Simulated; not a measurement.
## BP (F-43m): V_B, q = −3

One charge state (−3) of a vacancy in BP (F-43m), run in a cell of 64 host atoms with 1 B taken out.

Method: plane-wave PAW DFT, r2SCAN; relaxation and single points of a defect supercell at fixed charge in a uniform background.

### 1. The structure

The cell holds 63 atoms: 31 B and 32 P. Cell: a = 9.073 Å, b = 9.073 Å, c = 9.073 Å, α = 90.0°, β = 90.0°, γ = 90.0°. It derives from BP (space group F-43m). Nearest the centre at fractional (0.500, 0.500, 0.500): P16 at 1.96 Å, P23 at 1.96 Å, P60 at 1.96 Å, P38 at 1.96 Å, B57 at 3.21 Å, B59 at 3.21 Å, B58 at 3.21 Å, B28 at 3.21 Å. The cell carries charge −3.

Coordinates:

```xyz
63
Lattice="9.0727 0.0000 0.0000 0.0000 0.0000 -9.0727 0.0000 9.0727 0.0000" Properties=species:S:1:pos:R:3 pbc="T T T"
B     0.0000    0.0000    0.0000
B     0.0000    2.2682   -2.2682
B     2.2682    2.2682    0.0000
B     2.2682    0.0000   -2.2682
P     1.1341    1.1341   -1.1341
P     1.1341    3.4023   -3.4023
P     3.4023    3.4023   -1.1341
P     3.4023    1.1341   -3.4023
B     0.0000    4.5364    0.0000
B     0.0000    6.8046   -2.2682
B     2.2682    6.8046    0.0000
B     2.2682    4.5364   -2.2682
P     1.1341    5.6705   -1.1341
P     1.1341    7.9386   -3.4023
P     3.4023    7.9386   -1.1341
P     3.4023    5.6705   -3.4023
B     0.0000    0.0000   -4.5364
B     0.0000    2.2682   -6.8046
B     2.2682    2.2682   -4.5364
B     2.2682    0.0000   -6.8046
P     1.1341    1.1341   -5.6705
P     1.1341    3.4023   -7.9386
P     3.4023    3.4023   -5.6705
P     3.4023    1.1341   -7.9386
B     0.0000    4.5364   -4.5364
B     0.0000    6.8046   -6.8046
B     2.2682    6.8046   -4.5364
B     2.2682    4.5364   -6.8046
P     1.1341    5.6705   -5.6705
P     1.1341    7.9386   -7.9386
P     3.4023    7.9386   -5.6705
P     3.4023    5.6705   -7.9386
B     4.5364    0.0000    0.0000
B     4.5364    2.2682   -2.2682
B     6.8046    2.2682    0.0000
B     6.8046    0.0000   -2.2682
P     5.6705    1.1341   -1.1341
P     5.6705    3.4023   -3.4023
P     7.9386    3.4023   -1.1341
P     7.9386    1.1341   -3.4023
B     4.5364    4.5364    0.0000
B     4.5364    6.8046   -2.2682
B     6.8046    6.8046    0.0000
B     6.8046    4.5364   -2.2682
P     5.6705    5.6705   -1.1341
P     5.6705    7.9386   -3.4023
P     7.9386    7.9386   -1.1341
P     7.9386    5.6705   -3.4023
B     4.5364    0.0000   -4.5364
B     4.5364    2.2682   -6.8046
B     6.8046    2.2682   -4.5364
B     6.8046    0.0000   -6.8046
P     5.6705    1.1341   -5.6705
P     5.6705    3.4023   -7.9386
P     7.9386    3.4023   -5.6705
P     7.9386    1.1341   -7.9386
B     4.5364    6.8046   -6.8046
B     6.8046    6.8046   -4.5364
B     6.8046    4.5364   -6.8046
P     5.6705    5.6705   -5.6705
P     5.6705    7.9386   -7.9386
P     7.9386    7.9386   -5.6705
P     7.9386    5.6705   -7.9386
```

Known beforehand: the electronic dielectric constant, 9.31, and the static one, 9.42, computed on the host (DFPT, PBEsol, on the r2SCAN cell), and a cell off the functional's own equilibrium shifts the ionic part.

The cell's shortest repeat is 9.1 Å.

### 2. Relaxing the atoms, r2SCAN

Each atom starts 0.05 Å or so off its site in a random direction: a symmetric start keeps its symmetry, and would miss off-centre moves and Jahn–Teller distortions. Forces are taken at one point at (¼, ¼, ¼). The cell holds 3 electrons more than the neutral one, with a uniform background that keeps it neutral on the whole.

File qm3.relax/input.yaml:

```yaml
crystal:
  lattice:
    - [4.53637082, 0.0, 0.0]
    - [0.0, 0.0, -4.53637082]
    - [0.0, 4.53637082, 0.0]
  atoms:
    - { symbol: B, position: [0.0, 0.0, 0.0] }
    - { symbol: B, position: [0.0, 0.5, 0.5] }
    - { symbol: B, position: [0.5, 0.0, 0.5] }
    - { symbol: B, position: [0.5, 0.5, 0.0] }
    - { symbol: P, position: [0.25, 0.25, 0.25] }
    - { symbol: P, position: [0.25, 0.75, 0.75] }
    - { symbol: P, position: [0.75, 0.25, 0.75] }
    - { symbol: P, position: [0.75, 0.75, 0.25] }
  supercell: [2, 2, 2]
  defects: [{ vacancy: 56 }]
total_charge: -3
basis:
  ecutwfc: 500
  xc_grid: 2
hamiltonian:
  xc: r2scan
  pseudopotentials: { kind: paw, paw: { folder: soft_1 } }
kpoints:
  mp_grid: { grid: [1, 1, 1], shift: [0.25, 0.25, 0.25] }
scf:
  occupations: { method: fixed }
  max_iter: 100
output:
  forces: true
  charged_corrections: { epsilon: 9.31, static_epsilon: 9.42 }
relax:
  f_tol: 0.02
  max_steps: 80
  random_displacement: { amplitude: 0.05, seed: 5514 }
checkpoint:
  write: "../qm3.relax.run"
  compress: false
  write_wavefunctions: true
  write_every: 100000
```

Launch:

```
$ dft run input.yaml --threads 4 --pin off --max-ram 7536MiB --backend cpu --events-out ev --progress --plain --runs-dir out
```

Numbers of over 12 decimals in the logs are rounded to 6 here.

Log:

```text
[... repeated set-up lines and file paths are left out, and long positions are rounded to six places ...]
Engine: dft, x86_64-unknown-linux-gnu
Pseudopotentials: kind: paw
Pseudopotential: B, paw, valence charge 3, recommended cutoff 500 eV (meta_gga), soft_1/B.paw
Pseudopotential: P, paw, valence charge 5, recommended cutoff 500 eV (meta_gga), soft_1/P.paw
Functional definition: r2SCAN
  parameter k0 = 0.174
  parameter k1 = 0.065
  parameter a1 = 4.9479
  exchange = r2scan_x(k0 = k0, k1 = k1, a1 = a1)
  correlation = r2scan_c
Crystal: 63 atoms, lattice volume = 746.819 Å³
Basis set: ecut = 500 eV, 18949 PW (Γ), exchange–correlation on 144×144×144 points (8 copies of the dense FFT grid, shifted against one another)
Bands: 191, of which v1, the nominal top of the filled ones, is band 128 counted from 1 (127 counted from 0)
Symmetry: 1 space group operations
k-points: 1
Non-local potential: B, projectors of the file, l = 0: 2, l = 1: 2, l = 2: 1
Non-local potential: P, projectors of the file, l = 0: 2, l = 1: 2, l = 2: 1
PAW form: soft (Blöchl's): semilocal exchange-correlation on the pseudo side does not see the compensation charge
PAW frozen core: B, regenerated for the run's functional (the file was generated under x = pbe(κ = 0.804, μ = 0.219515), c = pbe(β = 0.066725))
PAW frozen core: P, regenerated for the run's functional (the file was generated under x = pbe(κ = 0.804, μ = 0.219515), c = pbe(β = 0.066725))
PAW one-centre angular grid: B, 302 points (default); XC on 223 of its mesh's 2233 points in the sphere
PAW one-centre angular grid: P, 302 points (default); XC on 160 Gauss nodes
Initial density: superposition of atomic densities (chi_scale 0.1, normalization cell, long waves kept (reshape's long-wave potential 0.02 eV rms))
Initial wavefunctions: pseudopotential atomic-orbital guess
Functional: x = r2scan, c = r2scan; τ floored in thin density (d = 2e-4 eV/Å³)
SCF iter   1: F=—  HF=-29153.671175 eV  |F-HF|=—  |Δ(HF+E_count)|=         —  Δρ=8.43e-2  dr2=5.89e1  dr2_τ=6.86e0  ethr=3.10e-3  ⟨swp⟩=6.0  Hψ=677  notcnv=0  defer=60
preconditioner: auto → Resta (q_TF=auto, 2.282 Å⁻¹)  ε∞=4.5  [insulator: Δε(μ)=1.187 eV  Ē_g=11.588 eV  n_scr=146 (ndim 8)  ℏωp=21.7 eV  f_vac=0.000  ε∞_Penn≈4.5]
SCF iter   2: F=—  HF=-29143.118716 eV  |F-HF|=—  |Δ(HF+E_count)|=    1.06e1  Δρ=4.18e-2  dr2=1.25e1  dr2_τ=2.80e-1  ethr=3.10e-3  ⟨swp⟩=3.0  Hψ=335  notcnv=0  defer=60
SCF iter   3: F=—  HF=-29141.908987 eV  |F-HF|=—  |Δ(HF+E_count)|=    1.21e0  Δρ=8.50e-3  dr2=5.71e-1  dr2_τ=1.92e-2  ethr=3.10e-3  ⟨swp⟩=3.0  Hψ=265  notcnv=0  defer=60
SCF iter   4: F=—  HF=-29141.936252 eV  |F-HF|=—  |Δ(HF+E_count)|=   2.73e-2  Δρ=1.42e-3  dr2=1.11e-2  dr2_τ=8.15e-4  ethr=2.23e-4  ⟨swp⟩=3.0  Hψ=264  notcnv=0  defer=61
SCF iter   5: F=—  HF=-29141.940757 eV  |F-HF|=—  |Δ(HF+E_count)|=   4.50e-3  Δρ=2.75e-4  dr2=1.25e-3  dr2_τ=5.05e-5  ethr=4.35e-6  ⟨swp⟩=4.0  Hψ=362  notcnv=0  defer=61
SCF iter   6: F=—  HF=-29141.941292 eV  |F-HF|=—  |Δ(HF+E_count)|=   5.35e-4  Δρ=7.16e-5  dr2=5.04e-5  dr2_τ=1.72e-6  ethr=4.87e-7  ⟨swp⟩=2.0  Hψ=227  notcnv=0  defer=61
SCF iter   7: F=-29141.941290 eV  HF=-29141.941291 eV  |F-HF|=3.11e-7  |Δ(HF+E_count)|=   1.16e-6  Δρ=1.31e-5  dr2=1.33e-6  dr2_τ=8.14e-8  ethr=3.91e-9  ⟨swp⟩=6.0  Hψ=641  notcnv=0
SCF 1 converged in 7 iterations: F = -29141.941290 eV  dr2 = 1.33e-6
  greatest PAW one-centre occupation: 0.781 electrons in one spin orbital (limit 2), on the P atom at site 22 (counted from 0), in its partial waves of l = 0
relax step   1: F+E_penalty+E_count = -29141.94129045 eV  Δ(F+E_penalty+E_count) = +0.000e0 eV  max|allowed force component| = 1.821e0 eV/Å  Δτ_max = 0.0000 Å  (7 SCF iters, dr2 threshold 1.00e-5 eV, accepted)
[... the SCF cycles and remarks between the steps are left out from here to the last step ...]
relax step   2: F+E_penalty+E_count = -29143.48036311 eV  Δ(F+E_penalty+E_count) = -1.539e0 eV  max|allowed force component| = 9.211e-1 eV/Å  Δτ_max = 0.1461 Å  (5 SCF iters, dr2 threshold 1.00e-4 eV, accepted)
relax step   3: F+E_penalty+E_count = -29143.94674468 eV  Δ(F+E_penalty+E_count) = -4.664e-1 eV  max|allowed force component| = 2.671e-1 eV/Å  Δτ_max = 0.0837 Å  (5 SCF iters, dr2 threshold 5.30e-5 eV, accepted)
relax step   4: F+E_penalty+E_count = -29143.94460855 eV  Δ(F+E_penalty+E_count) = +2.136e-3 eV  max|allowed force component| = 2.795e-1 eV/Å  Δτ_max = 0.0738 Å  (5 SCF iters, dr2 threshold 6.00e-6 eV, rejected (line search))
SCF iter   1: F=—  HF=-29143.956651 eV  |F-HF|=—  |Δ(HF+E_count)|=         —  Δρ=1.28e-3  dr2=1.05e-2  dr2_τ=5.66e-3  ethr=4.20e-5  ⟨swp⟩=6.0  Hψ=388  notcnv=0  defer=61
SCF iter   2: F=—  HF=-29143.960443 eV  |F-HF|=—  |Δ(HF+E_count)|=   3.79e-3  Δρ=7.32e-4  dr2=2.80e-3  dr2_τ=3.28e-5  ethr=4.11e-6  ⟨swp⟩=2.0  Hψ=298  notcnv=0  defer=61
SCF iter   3: F=—  HF=-29143.960448 eV  |F-HF|=—  |Δ(HF+E_count)|=   5.26e-6  Δρ=9.55e-5  dr2=6.10e-5  dr2_τ=2.63e-6  ethr=1.09e-6  ⟨swp⟩=2.0  Hψ=243  notcnv=0  defer=61
SCF iter   4: F=—  HF=-29143.961022 eV  |F-HF|=—  |Δ(HF+E_count)|=   5.74e-4  Δρ=2.77e-5  dr2=5.01e-6  dr2_τ=1.34e-7  ethr=2.38e-8  ⟨swp⟩=3.0  Hψ=259  notcnv=0  defer=60
SCF iter   5: F=—  HF=-29143.961024 eV  |F-HF|=—  |Δ(HF+E_count)|=   2.54e-6  Δρ=5.67e-6  dr2=3.63e-7  dr2_τ=1.70e-8  ethr=1.96e-9  ⟨swp⟩=2.0  Hψ=261  notcnv=0  defer=60
SCF iter   6: F=-29143.961024 eV  HF=-29143.961024 eV  |F-HF|=1.19e-9  |Δ(HF+E_count)|=   1.01e-7  Δρ=1.30e-6  dr2=1.77e-8  dr2_τ=7.28e-10  ethr=3.91e-11  ⟨swp⟩=6.0  Hψ=608  notcnv=0
SCF 5 converged in 6 iterations: F = -29143.961024 eV  dr2 = 1.77e-8
relax step   5: F+E_penalty+E_count = -29143.96102434 eV  Δ(F+E_penalty+E_count) = -1.428e-2 eV  max|allowed force component| = 1.920e-2 eV/Å  Δτ_max = 0.0356 Å  (6 SCF iters, accepted)
NSCF: frozen V_eff on 1 k-points
the band table was solved once a step of the walk had ended and its energy, with any forces and stress, was formed, with the checks that follow a solve (1117 applications of the Hamiltonian). They found nothing against the state; [...]
iter 1 solved again at ethr=7.00e-12 eV; its pass at ethr=3.10e-3 eV (dr2=1.79e-8 eV) is discarded
SCF iter   1: F=—  HF=-29143.961024 eV  |F-HF|=—  |Δ(HF+E_count)|=         —  Δρ=1.30e-6  dr2=1.77e-8  dr2_τ=7.28e-10  ethr=7.00e-12  ⟨swp⟩=1.0  Hψ=531  notcnv=0
SCF iter   2: F=-29143.961024 eV  HF=-29143.961024 eV  |F-HF|=2.27e-9  |Δ(HF+E_count)|=   3.14e-9  Δρ=7.76e-7  dr2=4.28e-9  dr2_τ=9.03e-11  ethr=6.92e-12  ⟨swp⟩=4.0  Hψ=382  notcnv=0
SCF 6 converged in 2 iterations: F = -29143.961024 eV  dr2 = 4.28e-9
NSCF: frozen V_eff on 1 k-points
the band table was solved once a step of the walk had ended and its energy, with any forces and stress, was formed, with the checks that follow a solve (681 applications of the Hamiltonian). They found nothing against the state; [...]
SCF converged after 2 iterations
Free energy (F): -29143.961024 eV
Harris-Foulkes:  -29143.961024 eV  (|F-HF|=2.27e-9)
Internal energy: -29143.961024 eV  (E = F + TS)
E sigma→0 (E₀):  -29143.961024 eV
Fermi energy:    9.820942 eV
--- Per-component energies (eV) ---
  E_band       = 597.250930
  E_kinetic    = 3858.652105
  E_local      = -1968.247873  (includes V_loc(G=0)·N_el)
  E_nonlocal   = 1246.488360
  E_hartree    = 558.240958
  E_xc         = -3245.333019
  E_vxc        = -3487.683894  (∫ρ·V_xc dr)
  E_paw        = -20582.904554  (= ΣΔE_a)
  E_vpaw       = -326.998941  (= ΣTr[D̂ρ^β])
  E_aug_tail   = 0.000009  (compensation charges beyond the density's cutoff)
  E_vtau       = 158.559207  (kinetic-family band-sum trace: ∫τ·v_τ [+ j·A + Jᵃ·Aᵃ] dr)
  E_ewald      = -9007.378350
  E_core_change = -3.478661  (= ΣΔE_core)
  E_smearing   = -0.000000  (= −TS)
  E_closure    = 0.000000  (closes the sum)
  E_deformation_potential = -48.193812  (in the stress; not in F)
  Σ components = -29143.961024   (vs F -29143.961024, Δ=0.00e0)
--- Forces (eV/Å), atoms counted from 1 ---
  atom   1  B     -0.00174378    -0.00359346     0.00155702
  atom   2  B     -0.00027715    -0.00186975     0.00249332
  [... 9 atoms left out ...]
  atom  12  B     -0.00132025    -0.00078140     0.00036405
  [... 3 atoms left out ...]
  atom  16  P      0.00398397    -0.00111395    -0.00704107
  [... 2 atoms left out ...]
  atom  19  B     -0.00581033    -0.00320584     0.00189865
  [... 3 atoms left out ...]
  atom  23  P      0.00762083     0.00736596     0.00365409
  [... 3 atoms left out ...]
  atom  27  B      0.00139728     0.00510757    -0.00731910
  atom  28  B     -0.00160254     0.00596237    -0.00291567
  [... 9 atoms left out ...]
  atom  38  P      0.00477304    -0.00083562    -0.00087241
  [... 3 atoms left out ...]
  atom  42  B      0.00624763     0.00269591    -0.00288159
  [... 7 atoms left out ...]
  atom  50  B      0.00400542    -0.00186623    -0.00296225
  [... 9 atoms left out ...]
  atom  60  P     -0.01919117    -0.00942154     0.01172591
  [... 3 atoms left out ...]
  max |Σ_I F_I| component: 1.92e-3 eV/Å
--- Charged-cell corrections in eV (Makov–Payne, q = -3.000 e, ε = 9.420) ---
  F (periodic)     = -29143.961024  (uncorrected; the corrections below are reported, never added to it)
  E_corr1          = +2.151195  (monopole, q²α_M/2εL)
  F Makov-Payne    = -29141.809830  (F + E_corr1; no measured alignment; for a localised charge, not one spread in a band: unchecked)
  no potential alignment in this run, which stands beside a crystal: run the host's input off dft write-host-input, and read the two finished runs by dft place-levels (neither reads a slab, a wire or a sheet, whose cell leaves a vacuum)
--- Band table (eV) ---
  k-point 0: bands = ["-6.9552", "-6.2060", "-6.2059", "-6.0761", [... 183 left out ...] "15.3611", "15.3613", "15.3980", "15.4789"]
--- Relaxed structure (5 steps of the walk, 4 accepted, 0 SCFs on fresh bases) ---
  F+E_penalty+E_count = -29143.96102434 eV   max|allowed force component| = 1.920e-2 eV/Å
  atoms:
    - { symbol: B, position: [0.000211, -0.000395, 0.000155] }
    - { symbol: B, position: [0.000810, 0.250609, 0.251146] }
    [... 9 atoms left out ...]
    - { symbol: B, position: [0.251863, 0.251242, 0.504164] }
    [... 3 atoms left out ...]
    - { symbol: P, position: [0.379548, 0.378879, 0.624207] }
    [... 2 atoms left out ...]
    - { symbol: B, position: [0.251888, 0.503660, 0.251794] }
    [... 3 atoms left out ...]
    - { symbol: P, position: [0.379493, 0.623734, 0.379438] }
    [... 3 atoms left out ...]
    - { symbol: B, position: [0.250009, 0.496582, 0.750133] }
    - { symbol: B, position: [0.249989, 0.749675, 0.497121] }
    [... 9 atoms left out ...]
    - { symbol: P, position: [0.624145, 0.379085, 0.379562] }
    [... 3 atoms left out ...]
    - { symbol: B, position: [0.497183, 0.249355, 0.750208] }
    [... 7 atoms left out ...]
    - { symbol: B, position: [0.497211, 0.749662, 0.249936] }
    [... 9 atoms left out ...]
    - { symbol: P, position: [0.617498, 0.616822, 0.617336] }
    [... 3 atoms left out ...]
```

Wall time 25 s (4 threads of Intel Xeon 6975P-C (Granite Rapids), shared host); peak memory 1.5 GiB; 90 s of CPU time.

The steps of the relaxation:

| step | energy less that of the first step (eV) | largest force component (eV/Å) |
| --- | --- | --- |
| 1 | 0.0000 | 1.8214 |
| 2 | -1.5391 | 0.9211 |
| 3 | -2.0055 | 0.2671 |
| 4 | -2.0033 | 0.2795 |
| 5 | -2.0197 | 0.0192 |

Relaxation step 4 was tried and not accepted.

The atoms that moved most (Å, from the sites as typed, ahead of the random displacement, the mean shift of all atoms taken out):

| atom | dx | dy | dz | length |
| --- | --- | --- | --- | --- |
| P60 | -0.070 | -0.071 | 0.071 | 0.122 |
| P38 | -0.010 | 0.040 | -0.040 | 0.058 |
| P16 | 0.039 | -0.009 | -0.039 | 0.056 |
| P23 | 0.039 | 0.039 | 0.008 | 0.055 |
| B34 | 0.037 | 0.015 | -0.015 | 0.042 |
| B19 | 0.015 | 0.015 | -0.037 | 0.042 |
| B12 | 0.015 | 0.036 | -0.015 | 0.042 |
| B57 | 0.022 | -0.023 | 0.022 | 0.039 |

The largest force component ends at 0.0192 eV/Å, within the tolerance of 0.02 eV/Å. The energy fell by 2.02 eV, counted from the randomly displaced start.

Neighbours of the ideal centre at the end:

| atom | distance (Å) |
| --- | --- |
| P60 | 1.842 |
| P23 | 1.911 |
| P38 | 1.915 |
| P16 | 1.916 |
| B57 | 3.175 |
| B59 | 3.175 |
| B58 | 3.179 |
| B19 | 3.184 |
| B34 | 3.188 |
| B12 | 3.188 |
| B28 | 3.206 |
| B50 | 3.206 |
| B27 | 3.209 |
| B51 | 3.209 |
| B44 | 3.212 |
| B42 | 3.213 |

[end of part 1 of 2]

[Logs are printed without paths, hosts, clocks, repeated set-up lines and the standing remarks that a program may print on its own settings, such as how far it seeks lower states.]

[Hosts, paths, dates, database ids (printed as entryN), source tags and the programs' standing remarks are cut or masked in the printed files.]

[A defect's name tells the site on which it was built; relaxed atoms can leave that site.]

[For some hosts the program warned that the k-mesh of the response run may be too coarse for force constants and the static dielectric constant; such warnings are not shown here.]
